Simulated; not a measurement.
# Heat capacity, zero-point energy and entropy of cubic YBRh₃ from moments of its phonon spectrum

The vibrational heat capacity, zero-point energy and entropy of a compound enter its heat balance and its stability against competing phases. It is tempting to get all three from a single Debye temperature instead of a full phonon spectrum. YBRh₃, a metallic boride of the cubic perovskite type, puts that economy to a hard test, because light boron vibrates beside heavy yttrium and rhodium.

The frequencies below come from a density-functional calculation. Θ₂ is the Debye temperature whose spectrum has the same mean square frequency as the computed one.

| quantity | symbol | value | unit | origin |
| --- | --- | --- | --- | --- |
| Debye temperature that reproduces the mean square frequency of the computed spectrum | Θ_2 | 563.0 | K | computed [1] |
| geometric mean frequency of the spectrum | ν~_log | 192.6 | cm⁻¹ | computed [1] |
| temperature for the heat capacity | T | 100 | K | chosen condition |
| temperature for the entropy | T' | 600 | K | chosen condition |
| arithmetic mean frequency of the spectrum | ⟨ν~⟩ | 240.9 | cm⁻¹ | computed [1] |
| highest frequency of the spectrum | ν~_max | 657.4 | cm⁻¹ | computed [1] |

[1] Computed: unnamed code, DFT PBEsol, scalar-relativistic, plane waves, PAW; PAW set soft_1.

Constants: R = 8.3145 J/(mol K); k_B = 8.6173×10⁻⁵ eV/K; hc/k_B = 1.4388 K per cm⁻¹.

The phonon run had these settings:

The runs behind the computed values (settings):

| task | program | k mesh | q mesh or supercell | cutoff | occupations | volume an atom (Å³) | gap on the mesh (eV) |
| --- | --- | --- | --- | --- | --- | --- | --- |
| phonons by linear response | unnamed code | 8×8×8 | 4×4×4 | 420 eV | methfessel-paxton 0.2 eV | 14.289 | none |

## A student's solution: the Einstein heat capacity at 100 K

*I replace the spectrum by one frequency with the same second moment. The Debye temperature is 563.0 K, so I take Θ_E = Θ₂:*

x_E = Θ₂/T = 563.0/100 = 5.630

*Einstein's law for a mole of atoms then gives*

C_E = 3R x_E² exp(x_E)/[exp(x_E) − 1]²

C_E = 3 × 8.3145 × 5.630² × exp(5.630)/[exp(5.630) − 1]² = 2.858 J/(mol K)

## Tutor's comment: the top of a spectrum is not its mean square

Einstein's law is right and so is the arithmetic. The error is Θ_E = Θ₂. A Debye temperature marks the upper edge of the Debye model's spectrum, and that model's root mean square frequency lies below the edge. The solution has put every oscillator at the top.

The high-temperature limit would have exposed this. Einstein's heat capacity begins as 3R(1 − x_E²/12) and Debye's as 3R(1 − x_D²/20). Two models with the same second moment must agree in this first quantum correction, which is impossible if x_E = x_D. Both expansions follow from the derivation below.

## From one oscillator to a spectrum

The approximation at the start is harmonic: independent modes at fixed volume, with levels (n + ½)ħω. With x = ħω/k_BT, the sum over levels is geometric:

z = Σ exp[−(n + ½)x] = 1/[2 sinh(x/2)]

The mean energy is −∂ ln z/∂(1/k_BT):

u = ħω[½ + 1/(eˣ − 1)]

Since dx/dT = −x/T, its temperature derivative is

C = k_B x² eˣ/(eˣ − 1)² = k_B (x/2)²/sinh²(x/2) = k_B(1 − x²/12 + …)

The second approximation is Debye's shape. Normalised to one, it is g(ω) = 3ω²/ω_D³ up to ω_D and zero above. Its moments are

⟨ω⟩ = ∫₀^ω_D (3ω³/ω_D³) dω = (3/4) ω_D

⟨ω²⟩ = ∫₀^ω_D (3ω⁴/ω_D³) dω = (3/5) ω_D²

An atom brings three modes. Averaging C over g(ω), with t = ħω/k_BT, gives for a mole of atoms

C_D = (9R/x_D³) I, with I = ∫₀^x_D t⁴eᵗ/(eᵗ − 1)² dt

At high temperature the correction is (1/12)(3/5)x_D² = x_D²/20. Einstein's model has the same correction if

x_E = √(3/5) x_D

## The heat capacity reworked

The upper limit is x_D = 563.0/100 = 5.630. The integrand is tabulated at nine even points; at small t it behaves as t², so it starts from zero.

Integrand t⁴eᵗ/(eᵗ − 1)² at 9 even points from 0 to the upper limit (arithmetic):

| t | integrand | Simpson weight |
| --- | --- | --- |
| 0 | 0 | 1 |
| 0.7037 | 0.4753 | 4 |
| 1.407 | 1.684 | 2 |
| 2.111 | 3.114 | 4 |
| 2.815 | 4.256 | 2 |
| 3.519 | 4.825 | 4 |
| 4.223 | 4.801 | 2 |
| 4.926 | 4.335 | 4 |
| 5.630 | 3.631 | 1 |

Simpson's rule takes a third of the step times the weighted sum:

I = (0.7037/3) × [0 + 4 × (0.4753 + 3.114 + 4.825 + 4.335) + 2 × (1.684 + 4.256 + 4.801) + 3.631] = 17.85

C_D = 9 × 8.3145 × 17.85/5.630³ = 7.485 J/(mol K)

For the Einstein model,

x_E = √0.6 × 5.630 = 4.361

exp(4.361) = 78.34

C_E = 3 × 8.3145 × 4.361² × 78.34/77.34² = 6.213 J/(mol K)

The student's value was less than half of this.

## Zero-point energy and the first moment

Each mode keeps ½ħω at absolute zero, so an atom keeps

Z = (3/2) ħ⟨ω⟩ = (3/2)(3/4) k_BΘ₂ = (9/8) k_BΘ₂

Z = (9/8) × 8.6173×10⁻⁵ eV/K × 563.0 K × 10³ meV/eV = 54.58 meV

The first step holds for any spectrum; the factor ¾ belongs to Debye's shape. It can be checked against the computed mean frequency:

ν̃_D = 563.0/1.4388 = 391.3 cm⁻¹

⟨ν̃⟩/ν̃_D = 240.9/391.3 = 0.616

Debye's shape requires 0.75.

## Entropy and the logarithmic moment

The free energy of a mode is f = −k_BT ln z = k_BT ln[2 sinh(x/2)], and for small x

ln[2 sinh(x/2)] = ln x + x²/24 − x⁴/2880 + …

Taking s = −∂f/∂T and averaging over three modes an atom gives

S = 3R[1 + ln(k_BT′/ħω_log) + ⟨x²⟩/24 − ⟨x⁴⟩/960 + …]

where ln ω_log = ⟨ln ω⟩. The series converges if every x is below 2π. At 600 K the highest mode has x_max of about 1.6. Since ⟨x⁴⟩ can't exceed x_max²⟨x²⟩, with ⟨x²⟩ as worked out in the next line, the fourth-order term is below 0.04 J/(mol K) and is dropped.

⟨x²⟩ = 0.6 × (563.0/600)² = 0.5283

S = 3 × 8.3145 × [1 + ln(600/(1.4388 × 192.6)) + 0.5283/24] = 44.76 J/(mol K)

This formula takes two moments from the actual spectrum and assumes no shape. To see what a Debye shape would need, integrate by parts:

⟨ln(ω/ω_D)⟩ = ∫₀¹ 3u² ln u du = −1/3

The Debye temperature with the right logarithmic moment is therefore

Θ₀ = e^(1/3) ħω_log/k_B = exp(1/3) × 1.4388 × 192.6 = 386.7 K

## One Debye temperature against the full spectrum

The reference is the sum over the full harmonic spectrum from the same calculation, so the comparison tests the spectral shape and not the functional.

| quantity | model | reference value | unit | model less reference |
| --- | --- | --- | --- | --- |
| Debye heat capacity at 100 K, against the sum over the full harmonic spectrum | 7.485 | 13.68 (a) | J/(mol K) | −6.19 (−45 %) |
| Einstein heat capacity at 100 K, against the sum over the full harmonic spectrum | 6.213 | 13.68 (a) | J/(mol K) | −7.47 (−55 %) |
| zero-point energy an atom, against the sum over the full harmonic spectrum | 54.58 | 44.79 (a) | meV | +9.79 (+22 %) |
| entropy at 600 K, against the sum over the full harmonic spectrum | 44.76 | 44.74 (a) | J/(mol K) | +0.020 (+0.0 %) |

(a) Full calculation, as in [1].

At 100 K both one-parameter models fail, giving roughly half the heat capacity. The stiff modes, which the full calculation shows to be mainly boron motion, weigh heavily in a mean of squares and push Θ₂ up. Yet the highest mode has x above 9 at 100 K and contributes less than a hundredth of k_B. The heat is held by the soft modes of the heavy atoms, which Θ₂ represents badly. Einstein's model does worse than Debye's because it has no low frequencies at all.

The zero-point energy is too high for a reason the moments show directly. The reference is 0.821 of the estimate, and 0.616/0.75 is about 0.82: the whole miss is the wrong ratio of mean frequency to cut-off.

The entropy agrees, but its inputs already contain nearly all of the answer. A Debye model with Θ₂ alone would fall short by 3R ln(Θ₂/Θ₀), about 9 J/(mol K), or a fifth of the whole.

No single Debye temperature therefore serves YBRh₃. The second moment asks for 563.0 K, the zero-point energy for about 460 K and the high-temperature entropy for 386.7 K. The mean frequency gives the zero-point energy, and the logarithmic moment gives most of the high-temperature entropy. The heat capacity at 100 K needs the spectrum itself, because the second moment governs only its high-temperature correction. A measured heat capacity would also contain electronic, expansion and anharmonic parts.

## The limiting input

For the Debye estimates the limiting input is Θ₂. The zero-point energy is proportional to it. For the heat capacity, differentiating 9RI/x_D³ and using the last integrand in the table gives

d ln C_D/d ln Θ₂ = x_D × 3.631/I − 3 ≈ −1.9

If all frequencies were wrong by 3 %, say, this would shift C_D by about 6 % and Z by 3 %, far less than the errors of shape. The entropy depends chiefly on ν̃_log, through −3R ln ν̃_log; the same 3 % shifts it by about 0.7 J/(mol K).

Measured cost of this study's runs, whether or not they are used above (PBEsol, YBRh3, 5 atoms, k-mesh 8×8×8, cutoff 420 eV), all on 4 threads of Arm Neoverse V1, shared host:

| run | q-mesh | runs | wall time |
| --- | --- | --- | --- |
| cell relaxation | – | 2 | 6 to 7.3 s each |
| DFPT phonons | 4×4×4 | 1 | 24 min |

[Starting structures of one or more of these runs were taken from the Crystallography Open Database.]
